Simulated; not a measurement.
# Monolayer T-CdCl2, strain +1 %: surface electronic structure

How far below the vacuum do the levels of monolayer T-CdCl2, strain +1 % lie, and where along the normal do they sit? Spin–orbit coupling is left out of the bands unless a step names it.

Calculated with an electronic-structure code; DFT, PBEsol, plane-wave PAW, scalar-relativistic; PAW set soft_1.

### Step 1. Starting point

The cell holds 3 atoms: 2 Cl and 1 Cd. Cell: a = 3.889 Å, b = 3.889 Å, c = 17.910 Å, α = 90.0°, β = 90.0°, γ = 120.0°. It derives from CdCl2. How the cell was made: sheets cut from a layered crystal; 1 sheet; biaxial strain (%): 1. Regions: L1, 1 atom (1 Cl); L2, 1 atom (1 Cd); L3, 1 atom (1 Cl). Vacuum lies along c.

Structure file:

```cif
data_structure
_symmetry_space_group_name_H-M 'P 1'
_symmetry_Int_Tables_number 1
_cell_length_a 3.8885
_cell_length_b 3.8885
_cell_length_c 17.9100
_cell_angle_alpha 90.000
_cell_angle_beta 90.000
_cell_angle_gamma 120.000
_cell_volume 234.53
loop_
_atom_site_label
_atom_site_type_symbol
_atom_site_fract_x
_atom_site_fract_y
_atom_site_fract_z
_atom_site_occupancy
Cl1 Cl 0.33333 0.66667 0.58124 1
Cd2 Cd 0.66667 0.33333 0.50000 1
Cl3 Cl 0.00000 0.00000 0.41876 1
```

### Step 2. Relaxing the atoms

Levels and vacuum steps follow bond lengths, so the atoms are relaxed first. A dispersion term is on.

The input, input.yaml:

```yaml
crystal:
  lattice:
    - [3.8885, 0.0, 0.0]
    - [-1.94425, 3.3675397831, 0.0]
    - [0.0, 0.0, 17.91]
  atoms:
    - { symbol: Cl, position: [0.333333333, 0.666666667, 0.581239531] }
    - { symbol: Cd, position: [0.666666667, 0.333333333, 0.5] }
    - { symbol: Cl, position: [0.0, 0.0, 0.418760469] }
kpoints:
  mp_grid: { grid: [6, 6, 1] }
scf:
  occupations: { method: fermi_dirac, width: 0.02 }
  n_extra_bands: 8
hamiltonian:
  xc: pbesol
  pseudopotentials: { kind: paw, paw: { folder: soft_1 }, xc_functional: pbe }
  dispersion: d3bj
output:
  forces: true
  write_potential: true
  volumetric_format: []
relax:
  f_tol: 0.03
  max_steps: 45
```

Run with:

```bash
dft run input.yaml --threads 4 --pin off --max-ram 11264MiB --backend cpu --events-out ev --progress --plain --runs-dir out
```

Numbers of over 12 decimals in the logs are rounded to 6 here.

The log of the run:

```text
scf.n_extra_bands = 8 over 17 filled bands (N_el = 34.0): the run solves 25 bands
Engine: dft, aarch64-unknown-linux-gnu
Pseudopotentials: kind: paw
Pseudopotential: Cl, paw, valence charge 7, recommended cutoff 420 eV (normal), soft_1/Cl.paw
Pseudopotential: Cd, paw, valence charge 20, recommended cutoff 420 eV (normal), soft_1/Cd.paw
Functional definition: PBEsol
  exchange = pbesol_x
  correlation = pbesol_c
Crystal: 3 atoms, lattice volume = 234.526 Å³
Basis set: ecut = 420 eV, 4631 PW (Γ), exchange–correlation on 54×54×240 points (8 copies of the dense FFT grid, shifted against one another)
Bands: 25, of which v1, the nominal top of the filled ones, is band 17 counted from 1 (16 counted from 0)
Symmetry: 12 space group operations
Space group: P-3m1 (ITA 164), of the structure as read, at distance tolerance 6.2e-5 Å
k-points: 7 of 36
Non-local potential: Cl, projectors of the file, l = 0: 2, l = 1: 2, l = 2: 1
Non-local potential: Cd, projectors of the file, l = 0: 3, l = 1: 2, l = 2: 2, l = 3: 1
PAW form: soft (Blöchl's): semilocal exchange-correlation on the pseudo side does not see the compensation charge
PAW frozen core: Cl, regenerated for the run's functional, and the local potential with it (the file was generated under x = pbe(κ = 0.804, μ = 0.219515), c = pbe(β = 0.066725))
PAW frozen core: Cd, regenerated for the run's functional, and the local potential with it (the file was generated under x = pbe(κ = 0.804, μ = 0.219515), c = pbe(β = 0.066725))
PAW one-centre angular grid: Cl, 110 points (default); XC on 64 Gauss nodes
PAW one-centre angular grid: Cd, 590 points (default); XC on 64 Gauss nodes
Initial density: superposition of atomic densities (neutral atoms: chi_scale 0, normalization atom)
Initial wavefunctions: pseudopotential atomic-orbital guess
Functional: x = pbesol(κ = 0.804, μ = 0.123457), c = pbesol(β = 0.046)
SCF iter   1: F=—  HF=-10309.945613 eV  |F-HF|=—  |Δ(HF+E_count)|=         —  Δρ=1.83e-2  dr2=1.87e0  ethr=3.10e-3  ⟨swp⟩=8.7  Hψ=1057  notcnv=0
preconditioner: auto → Resta (q_TF=auto, 1.977 Å⁻¹)  ε∞=1.9  [insulator: Δε(μ)=4.227 eV  Ē_g=13.166 eV  σ=0.020 eV  W_gap=1.00  n_scr=28 (ndim 8)  ℏωp=12.4 eV  f_vac=0.668  D(μ)=0.00/eV (n_scr^D=0)  ε∞_Penn≈1.9  vacuum switching on, ρ_ref=1.3e-2 e/Å³]
SCF iter   2: F=—  HF=-10309.374758 eV  |F-HF|=—  |Δ(HF+E_count)|=   5.71e-1  Δρ=8.75e-3  dr2=1.18e-1  ethr=3.10e-3  ⟨swp⟩=3.6  Hψ=396  notcnv=0  defer=17
SCF iter   3: F=—  HF=-10309.346521 eV  |F-HF|=—  |Δ(HF+E_count)|=   2.82e-2  Δρ=3.67e-3  dr2=2.49e-2  ethr=3.46e-4  ⟨swp⟩=3.0  Hψ=382  notcnv=0  defer=18
SCF iter   4: F=—  HF=-10309.342851 eV  |F-HF|=—  |Δ(HF+E_count)|=   3.67e-3  Δρ=8.57e-4  dr2=9.85e-4  ethr=7.32e-5  ⟨swp⟩=3.4  Hψ=299  notcnv=0  defer=18
SCF iter   5: F=—  HF=-10309.342867 eV  |F-HF|=—  |Δ(HF+E_count)|=   1.57e-5  Δρ=1.44e-4  dr2=2.35e-5  ethr=2.90e-6  ⟨swp⟩=2.1  Hψ=272  notcnv=0  defer=18
SCF iter   6: F=-10309.342886 eV  HF=-10309.342885 eV  |F-HF|=1.43e-6  |Δ(HF+E_count)|=   1.79e-5  Δρ=3.71e-5  dr2=1.96e-6  ethr=6.62e-8  ⟨swp⟩=11.9  Hψ=1446  notcnv=0
SCF 1 converged in 6 iterations: F = -10309.342886 eV  dr2 = 1.96e-6
  greatest PAW one-centre occupation: 1.000 electrons in one spin orbital (limit 2), on the Cd atom at site 1 (counted from 0), in its partial waves of l = 0
relax step   1: F+E_penalty+E_count = -10309.34288650 eV  Δ(F+E_penalty+E_count) = +0.000e0 eV  max|allowed force component| = 3.774e-1 eV/Å  Δτ_max = 0.0000 Å  (6 SCF iters, dr2 threshold 2.25e-5 eV, accepted)
Initial density: handed on by an earlier stage of this run
Initial wavefunctions: those handed on with the density
iter 1 solved again at ethr=6.16e-5 eV; its pass at ethr=3.10e-3 eV (dr2=2.09e-2 eV) is discarded
SCF iter   1: F=—  HF=-10309.351286 eV  |F-HF|=—  |Δ(HF+E_count)|=         —  Δρ=2.45e-3  dr2=2.43e-2  ethr=6.16e-5  ⟨swp⟩=2.0  Hψ=858  notcnv=0  defer=17
preconditioner: auto → Resta (q_TF=auto, 1.977 Å⁻¹)  ε∞=1.8  [insulator: Δε(μ)=4.008 eV  Ē_g=13.794 eV  σ=0.020 eV  W_gap=1.00  n_scr=28 (ndim 8)  ℏωp=12.4 eV  f_vac=0.685  D(μ)=0.00/eV (n_scr^D=0)  ε∞_Penn≈1.8  vacuum switching on, ρ_ref=1.4e-2 e/Å³]
SCF iter   2: F=—  HF=-10309.344265 eV  |F-HF|=—  |Δ(HF+E_count)|=   7.02e-3  Δρ=1.15e-3  dr2=2.31e-3  ethr=6.16e-5  ⟨swp⟩=3.0  Hψ=268  notcnv=0  defer=17
SCF iter   3: F=—  HF=-10309.343854 eV  |F-HF|=—  |Δ(HF+E_count)|=   4.11e-4  Δρ=3.41e-4  dr2=2.23e-4  ethr=6.79e-6  ⟨swp⟩=2.0  Hψ=272  notcnv=0  defer=17
SCF iter   4: F=—  HF=-10309.343842 eV  |F-HF|=—  |Δ(HF+E_count)|=   1.22e-5  Δρ=9.10e-5  dr2=1.49e-5  ethr=6.57e-7  ⟨swp⟩=2.9  Hψ=244  notcnv=0  defer=17
SCF iter   5: F=-10309.343844 eV  HF=-10309.343844 eV  |F-HF|=4.81e-7  |Δ(HF+E_count)|=   1.74e-6  Δρ=3.14e-5  dr2=1.54e-6  ethr=2.62e-8  ⟨swp⟩=12.0  Hψ=1446  notcnv=0
SCF 2 converged in 5 iterations: F = -10309.343844 eV  dr2 = 1.54e-6
relax step   2: F+E_penalty+E_count = -10309.34384444 eV  Δ(F+E_penalty+E_count) = -9.579e-4 eV  max|allowed force component| = 3.944e-1 eV/Å  Δτ_max = 0.1334 Å  (5 SCF iters, dr2 threshold 8.90e-6 eV, accepted)
SCF iter   1: F=—  HF=-10309.370565 eV  |F-HF|=—  |Δ(HF+E_count)|=         —  Δρ=1.11e-3  dr2=4.84e-3  ethr=1.50e-4  ⟨swp⟩=5.3  Hψ=580  notcnv=0  defer=16
preconditioner: auto → Resta (q_TF=auto, 1.977 Å⁻¹)  ε∞=1.8  [insulator: Δε(μ)=3.975 eV  Ē_g=13.616 eV  σ=0.020 eV  W_gap=1.00  n_scr=28 (ndim 8)  ℏωp=12.4 eV  f_vac=0.679  D(μ)=0.00/eV (n_scr^D=0)  ε∞_Penn≈1.8  vacuum switching on, ρ_ref=1.3e-2 e/Å³]
SCF iter   2: F=—  HF=-10309.369174 eV  |F-HF|=—  |Δ(HF+E_count)|=   1.39e-3  Δρ=5.56e-4  dr2=4.88e-4  ethr=1.42e-5  ⟨swp⟩=2.0  Hψ=307  notcnv=0  defer=17
SCF iter   3: F=—  HF=-10309.369034 eV  |F-HF|=—  |Δ(HF+E_count)|=   1.40e-4  Δρ=1.77e-4  dr2=6.73e-5  ethr=1.44e-6  ⟨swp⟩=2.0  Hψ=249  notcnv=0  defer=17
SCF iter   4: F=-10309.369025 eV  HF=-10309.369025 eV  |F-HF|=3.12e-7  |Δ(HF+E_count)|=   9.57e-6  Δρ=4.13e-5  dr2=2.82e-6  ethr=2.86e-8  ⟨swp⟩=12.3  Hψ=1473  notcnv=0
SCF 3 converged in 4 iterations: F = -10309.369025 eV  dr2 = 2.82e-6
relax step   3: F+E_penalty+E_count = -10309.36902452 eV  Δ(F+E_penalty+E_count) = -2.518e-2 eV  max|allowed force component| = 2.280e-2 eV/Å  Δτ_max = 0.0611 Å  (4 SCF iters, dr2 threshold 9.72e-6 eV, accepted)
iter 1 solved again at ethr=8.29e-9 eV; its pass at ethr=3.10e-3 eV (dr2=2.82e-6 eV) is discarded
SCF iter   1: F=—  HF=-10309.369012 eV  |F-HF|=—  |Δ(HF+E_count)|=         —  Δρ=4.13e-5  dr2=2.82e-6  ethr=8.29e-9  ⟨swp⟩=1.0  Hψ=520  notcnv=0  defer=17
preconditioner: auto → Resta (q_TF=auto, 1.977 Å⁻¹)  ε∞=1.8  [insulator: Δε(μ)=3.962 eV  Ē_g=13.647 eV  σ=0.020 eV  W_gap=1.00  n_scr=28 (ndim 8)  ℏωp=12.4 eV  f_vac=0.679  D(μ)=0.00/eV (n_scr^D=0)  ε∞_Penn≈1.8  vacuum switching on, ρ_ref=1.4e-2 e/Å³]
SCF iter   2: F=—  HF=-10309.369025 eV  |F-HF|=—  |Δ(HF+E_count)|=   1.31e-5  Δρ=1.87e-5  dr2=5.35e-7  ethr=8.29e-9  ⟨swp⟩=3.0  Hψ=305  notcnv=0  defer=17
SCF iter   3: F=—  HF=-10309.369025 eV  |F-HF|=—  |Δ(HF+E_count)|=   2.79e-7  Δρ=7.28e-6  dr2=1.04e-7  ethr=1.57e-9  ⟨swp⟩=2.1  Hψ=238  notcnv=0  defer=17
SCF iter   4: F=-10309.369025 eV  HF=-10309.369025 eV  |F-HF|=1.23e-9  |Δ(HF+E_count)|=   4.94e-8  Δρ=8.70e-7  dr2=3.28e-9  ethr=2.94e-10  ⟨swp⟩=9.7  Hψ=1017  notcnv=0
SCF 4 converged in 4 iterations: F = -10309.369025 eV  dr2 = 3.28e-9
relax step   4: F+E_penalty+E_count = -10309.36902528 eV  Δ(F+E_penalty+E_count) = -7.594e-7 eV  max|allowed force component| = 2.291e-2 eV/Å  Δτ_max = 0.0000 Å  (4 SCF iters, accepted)
NSCF: frozen V_eff on 7 k-points
the band table was solved once a step of the walk had ended and its energy, with any forces and stress, was formed, with the checks that follow a solve (1238 applications of the Hamiltonian). They found nothing against the state; the energy, forces and stress were not computed again (output.eigenvalues in the input reference)
WARN: The output density's exchange-correlation potential varies sharply where the density is thin. Do not read a vacuum level from v_tot or v_xc, or from such a field of the output density. On a cell that repeats whose density bears no net charge and no dipole along the vacuum's axis use v_es (v_loc + v_h of the components); under efield.dipole_correction with no amplitude use v_es + v_field, which holds any externa [...]
SCF converged after 4 iterations
Free energy (F): -10309.369025 eV
Harris-Foulkes:  -10309.369025 eV  (|F-HF|=1.23e-9)
Internal energy: -10309.369025 eV  (E = F + TS)
E sigma→0 (E₀):  -10309.369025 eV
Fermi energy:    -2.273393 eV
--- Per-component energies (eV) ---
  E_band       = -838.708616
  E_kinetic    = 744.269353
  E_local      = -19476.643432  (includes V_loc(G=0)·N_el)
  E_nonlocal   = 188.596511
  E_hartree    = 9348.214988
  E_xc         = -366.836715
  E_vxc        = -425.817692  (∫ρ·V_xc dr)
  E_paw        = -5314.566869  (= ΣΔE_a)
  E_vpaw       = -565.547819  (= ΣTr[D̂ρ^β])
  E_aug_tail   = 0.000535  (compensation charges beyond the density's cutoff)
  E_ewald      = 4567.477908
  E_disp       = -0.380129  (pairwise vdW)
  E_core_change = 0.498825  (= ΣΔE_core)
  E_smearing   = -0.000000  (= −TS)
  E_closure    = -0.000000  (closes the sum)
  Σ components = -10309.369025   (vs F -10309.369025, Δ=0.00e0)
--- Forces (eV/Å), atoms counted from 1 ---
  atom   1  Cl    -0.00000000     0.00000000     0.02290681
  atom   2  Cd    -0.00000000     0.00000000     0.00000000
  atom   3  Cl    -0.00000000     0.00000000    -0.02290681
  max |Σ_I F_I| component: 3.70e-17 eV/Å
--- Band table (eV; the first three rows and the last of 7) ---
  k-point 0: bands = [... 13 lower, -4.8769, -4.8013, -4.2793, -4.2793, -0.3175, 1.8097, 3.4746, 3.5515, ... 4 higher]
  k-point 1: bands = [... 13 lower, -5.1038, -4.7620, -4.6825, -4.2872, 0.3126, 2.5494, 3.5397, 3.8683, ... 4 higher]
  k-point 2: bands = [... 13 lower, -5.5546, -5.2981, -4.4724, -4.2887, 0.7433, 2.7854, 4.5732, 4.7014, ... 4 higher]
  k-point 6: bands = [... 13 lower, -6.3122, -5.9224, -4.4658, -4.4658, 1.1972, 4.5117, 4.5117, 5.2524, ... 4 higher]
--- Relaxed structure (4 steps of the walk, 4 accepted, 0 SCFs on fresh bases) ---
  F+E_penalty+E_count = -10309.36902528 eV   max|allowed force component| = 2.291e-2 eV/Å
  atoms:
    - { symbol: Cl, position: [0.333333, 0.666667, 0.577203] }
    - { symbol: Cd, position: [0.666667, 0.333333, 0.500000] }
    - { symbol: Cl, position: [0, 0, 0.422797] }
```

Elapsed: 2.3 s, on 4 threads of Arm Neoverse V1, shared host; peak memory 0.46 GiB.

The steps of the relaxation:

```csv
step,energy less that of the first step (eV),largest force component (eV/Å)
1,0.0000,0.3774
2,-0.0010,0.3944
3,-0.0261,0.0228
4,-0.0261,0.0229
```

Forces are held to the 12 operations that the run works with; a distortion that breaks them can't arise in this run.

The atoms that moved most (Å):

```csv
atom,dx,dy,dz,length
Cl1,0.000,0.000,-0.072,0.072
Cl3,0.000,0.000,0.072,0.072
```

The relaxed structure:

```xyz
3
Lattice="3.8885 0.0000 0.0000 -1.9443 3.3675 0.0000 0.0000 0.0000 17.9100" Properties=species:S:1:pos:R:3
Cl    0.0000    2.2450   10.3377
Cd    1.9443    1.1225    8.9550
Cl    0.0000    0.0000    7.5723
```

This step gave:

```yaml
free_energy: -10309.3690 eV
fermi_energy: -2.273 eV
symmetry_operations: 12
gap_on_the_k_mesh: 3.962 eV
ionisation_potential_upper_face: 7.990 eV
upper_vacuum_level_less_the_lowest_empty_level_kohn_sham_affinity: 4.029 eV
ionisation_potential_lower_face: 7.990 eV
```

The relaxation ends 8.7 meV an atom lower, with a largest force component of 0.023 eV/Å.

### Step 3. Bands by layer

The main run: bands along the zone's path, the projected DOS and the planar potential.

The input, input.yaml:

```yaml
crystal:
  lattice:
    - [3.8885000003, 0.0, 0.0]
    - [-1.9442500001, 3.3675397829, 0.0]
    - [0.0, 0.0, 17.91]
  atoms:
    - { symbol: Cl, position: [0.3333333333, 0.6666666667, 0.5772026468] }
    - { symbol: Cd, position: [0.6666666667, 0.3333333333, 0.5] }
    - { symbol: Cl, position: [0.0, 0.0, 0.4227973532] }
kpoints:
  mp_grid: { grid: [12, 12, 1] }
scf:
  occupations: { method: fermi_dirac, width: 0.02 }
  n_extra_bands: 8
hamiltonian:
  xc: pbesol
  pseudopotentials: { kind: paw, paw: { folder: soft_1 }, xc_functional: pbe }
output:
  forces: true
  write_potential: true
  volumetric_format: []
  dos:
    projected: true
    de: 0.05
    e_range: [-30, 12]
    method: { smearing: { sigma: 0.12, scheme: gaussian } }
  eigenstates:
    kpoints:
      - [0.33333333, 0.33333333, 0.0]
      - [0.31666667, 0.31666667, 0.0]
      - [0.3, 0.3, 0.0]
      - [0.28333333, 0.28333333, 0.0]
      - [0.26666667, 0.26666667, 0.0]
      - [0.25, 0.25, 0.0]
      # [... 40 more points ...]
      - [0.36666667, 0.26666667, 0.0]
      - [0.35, 0.3, 0.0]
    e_range: [-8.0, 6.0]
    unfold:
      supercell_matrix: [[1, 0, 0], [0, 1, 0], [0, 0, 1]]
      layers:
        axis: 3
        edges: [0.199459, 0.442098, 0.466499, 0.533501, 0.557902, 0.800541]
```

The log of the run:

```text
[...]
Crystal: 3 atoms, lattice volume = 234.526 Å³
Basis set: ecut = 420 eV, 4631 PW (Γ), exchange–correlation on 54×54×240 points (8 copies of the dense FFT grid, shifted against one another)
Bands: 25, of which v1, the nominal top of the filled ones, is band 17 counted from 1 (16 counted from 0)
Symmetry: 12 space group operations
[...]
k-points: 19 of 144
[...]
SCF iter   1: F=—  HF=-10309.561773 eV  |F-HF|=—  |Δ(HF+E_count)|=         —  Δρ=1.82e-2  dr2=1.74e0  ethr=3.10e-3  ⟨swp⟩=8.8  Hψ=2864  notcnv=0
[...]
SCF iter   7: F=-10308.989010 eV  HF=-10308.989010 eV  |F-HF|=4.81e-8  |Δ(HF+E_count)|=   1.49e-6  Δρ=5.40e-6  dr2=4.32e-8  ethr=2.94e-10  ⟨swp⟩=17.9  Hψ=4262  notcnv=0
SCF 1 converged in 7 iterations: F = -10308.989010 eV  dr2 = 4.32e-8
[...]
NSCF: frozen V_eff on 48 k-points
SCF converged after 7 iterations
Free energy (F): -10308.989010 eV
[...]
Internal energy: -10308.989010 eV  (E = F + TS)
E sigma→0 (E₀):  -10308.989010 eV
Fermi energy:    -2.265540 eV
[...]
--- Forces (eV/Å), atoms counted from 1 ---
  atom   1  Cl    -0.00000000     0.00000000     0.04589287
  atom   2  Cd     0.00000000     0.00000000     0.00000000
  atom   3  Cl     0.00000000    -0.00000000    -0.04589287
  max |Σ_I F_I| component: 8.41e-30 eV/Å
--- Band table (eV; the first three rows and the last of 19) ---
  k-point 0: bands = [... 13 lower, -4.8771, -4.8015, -4.2795, -4.2795, -0.3177, 1.8095, 3.4742, 3.5514, ... 4 higher]
  k-point 1: bands = [... 13 lower, -4.9377, -4.7725, -4.4199, -4.2825, -0.1242, 2.0410, 3.5116, 3.6309, ... 4 higher]
  k-point 2: bands = [... 13 lower, -5.1039, -4.7622, -4.6826, -4.2873, 0.3125, 2.5492, 3.5396, 3.8682, ... 4 higher]
  k-point 18: bands = [... 13 lower, -6.3123, -5.9226, -4.4660, -4.4660, 1.1972, 4.5115, 4.5115, 5.2522, ... 4 higher]
```

Run time: 4.2 s. Hardware: 4 threads; peak memory 0.54 GiB.

This step gave:

| Quantity | Value |
| --- | --- |
| free energy | -10308.9890 eV |
| Fermi energy | -2.266 eV |
| zero of energy | valence-band maximum |
| share of occupied states in no projected shell | 0.0071 of the occupied states in the window |

A(k,E), total over k along the path and E. Zero: valence-band maximum.

Values in eV⁻¹, 12 rows by 16 columns, each cell a mean:
```
0.39 0.72 0.87 0.95 0.87 0.18 0.07 0.08 0.54 0.96 0.99 0.96 0.99 0.97 0.85 0.42
0.02 0.02 0.03 0.04 0.17 0.86 0.95 0.98 0.50 0.06 0.04 0.05 0.06 0.05 0.03 0.02
0.01 0.01 0.02 0.02 0.02 0.04 0.06 0.05 0.03 0.02 0.02 0.02 0.02 0.02 0.02 0.01
0.02 0.02 0.02 0.02 0.03 0.03 0.04 0.03 0.03 0.02 0.02 0.02 0.02 0.02 0.02 0.02
0.04 0.04 0.04 0.05 0.05 0.06 0.07 0.07 0.06 0.05 0.05 0.05 0.05 0.05 0.04 0.04
0.86 0.88 0.85 0.76 0.87 1.39 1.85 1.63 1.10 1.08 1.27 1.48 1.54 1.36 0.98 0.87
1.26 1.32 1.97 2.37 2.98 3.60 3.22 3.44 3.43 2.67 1.76 1.10 0.88 0.96 1.16 1.25
1.93 1.86 1.80 1.99 1.32 0.25 0.17 0.19 0.68 1.40 1.61 1.62 1.78 1.79 1.89 1.92
1.23 1.22 0.74 0.78 0.99 0.99 1.03 1.01 0.99 0.94 0.95 1.11 1.07 1.10 1.19 1.25
0.97 1.00 0.87 0.39 0.11 0.07 0.06 0.07 0.08 0.19 0.69 0.97 1.04 1.03 0.99 0.97
0.08 0.08 0.07 0.05 0.04 0.04 0.04 0.04 0.04 0.05 0.06 0.08 0.08 0.08 0.08 0.08
0.45 0.47 0.40 0.26 0.24 0.24 0.25 0.25 0.24 0.26 0.40 0.66 0.93 0.82 0.58 0.46
```
Columns: k along the path (Å⁻¹) from 0 to 2.55; rows upwards: E (eV) from -5.69 to 5.38.

A(k,E), top over k along the path and E. Zero: valence-band maximum.

Ten even steps from '0' (0.00 eV⁻¹) to '9' (1.51 eV⁻¹), each cell a mean:
```
011222210000000000122100122210
000000012100000121000112100000
000000000122122100000000000000
000000000000000000000000000000
000000000000000000000000000000
000000000000000000000000000000
000000000000000000000000000000
000000000000000000000000000000
000000000000000000000000000000
000000000000000000000000000000
323332223457775444445555543333
444445688889998875432211223444
000234325764346766643322221000
343213563000000023234445444343
766654100000000000231000013467
111100001222222221002333333311
011122221000000012222211111110
222100000000000000000112222222
000000000000000000000000000000
000000000000000000000000000000
000000000000000000000000000000
000000000000000000000000000000
```
Columns: k along the path (Å⁻¹) from 0 to 2.55; rows upwards: E (eV) from -5.69 to 5.38.

A(k,E), middle over k along the path and E. Zero: valence-band maximum.

Ten even steps from '0' (0.00 eV⁻¹) to '9' (1.32 eV⁻¹), each cell a mean:
```
112333320000000001233211133321
000000013200000132101123200000
000000000122223100000000000000
000000000000100000000000000000
000000000000000000000000000000
000000000000000000000000000000
000000000000000000000000000000
000000000000000000000000000000
000000000000000000000000000000
000000000000000000000000000000
111111111123332111122223322111
222222333333333332211111111222
000011102221011222221111110000
011112331000000012111222221110
544432100000000000121000001245
000000002233333321001221122210
011122221000000012222211111100
222100000000000000000122222222
000000000000000000000000000000
000000000000000000000000000000
000000000000000000000000000000
444443222222222222234689986544
```
Columns: k along the path (Å⁻¹) from 0 to 2.55; rows upwards: E (eV) from -5.69 to 5.38.

Peaks of A(k,E) at the labelled points: for each region the eleven nearest the zero at most, each over 6 % of that point's highest, and the highest may be left out; weight and spread sum the levels within three half widths or 0.3 eV, so near peaks share levels. Peaks of the spectral function, the first 40 of 42 rows:

```csv
point,weight on,E (eV),A (1/eV),weight near the peak,rms spread of levels (eV)
K,total,-3.29,4.026,1,0
K,total,-2.03,8.104,2,0
K,total,-1.65,4.338,1,0
K,total,-0.19,7.99,2,0
K,top,-3.29,1.097,0.273,0
K,top,-2.03,2.388,0.586,0
K,top,-1.65,1.63,0.384,0
K,top,-0.19,2.524,0.632,0
K,middle,-3.29,0.898,0.222,0
K,middle,-2.03,1.791,0.449,0
K,middle,-1.65,0.263,0.045,0
K,middle,-0.19,1.325,0.331,0
Γ,total,-2.49,3.968,1,0
Γ,total,-0.59,10.38,3,0.036
Γ,total,-0.01,8.157,2,0
Γ,total,3.95,3.958,1,0
Γ,top,-2.49,1.014,0.255,0
Γ,top,-0.59,3.711,1.05,0.034
Γ,top,-0.01,2.896,0.711,0
Γ,top,3.95,0.923,0.233,0
Γ,middle,-2.49,1.137,0.287,0
Γ,middle,-0.55,0.918,0.271,0.037
Γ,middle,-0.01,1.127,0.279,0
Γ,middle,3.95,1.001,0.254,0
M,total,-3.25,4.052,1,0
M,total,-2.57,4.068,1,0
M,total,-1.51,4.185,1,0
M,total,-1.13,4.202,1,0
M,total,-0.05,6.188,2,0.043
M,total,4.87,3.988,1,0
M,top,-3.25,1.063,0.262,0
M,top,-2.57,1.306,0.322,0
M,top,-1.51,1.411,0.339,0
M,top,-1.13,1.351,0.321,0
M,top,-0.03,2.061,0.652,0.043
M,top,4.87,0.971,0.243,0
M,middle,-3.25,1.079,0.267,0
M,middle,-2.57,0.654,0.158,0
M,middle,-1.51,0.495,0.115,0
M,middle,-1.13,0.663,0.159,0
```

(Part 1 of 2 ends here.)

[Logs are printed without paths, hosts, clocks, repeated set-up lines and the standing remarks that a program may print on its own settings, such as how far it seeks lower states.]

[Hosts, paths, dates, database ids (printed as entryN), source tags and the programs' standing remarks are cut or masked in the printed files.]

[Maps of the electrostatic potential energy from the program leave out the sawtooth potential of an applied field or a dipole correction, so their vacuum need not be flat; work functions include it.]
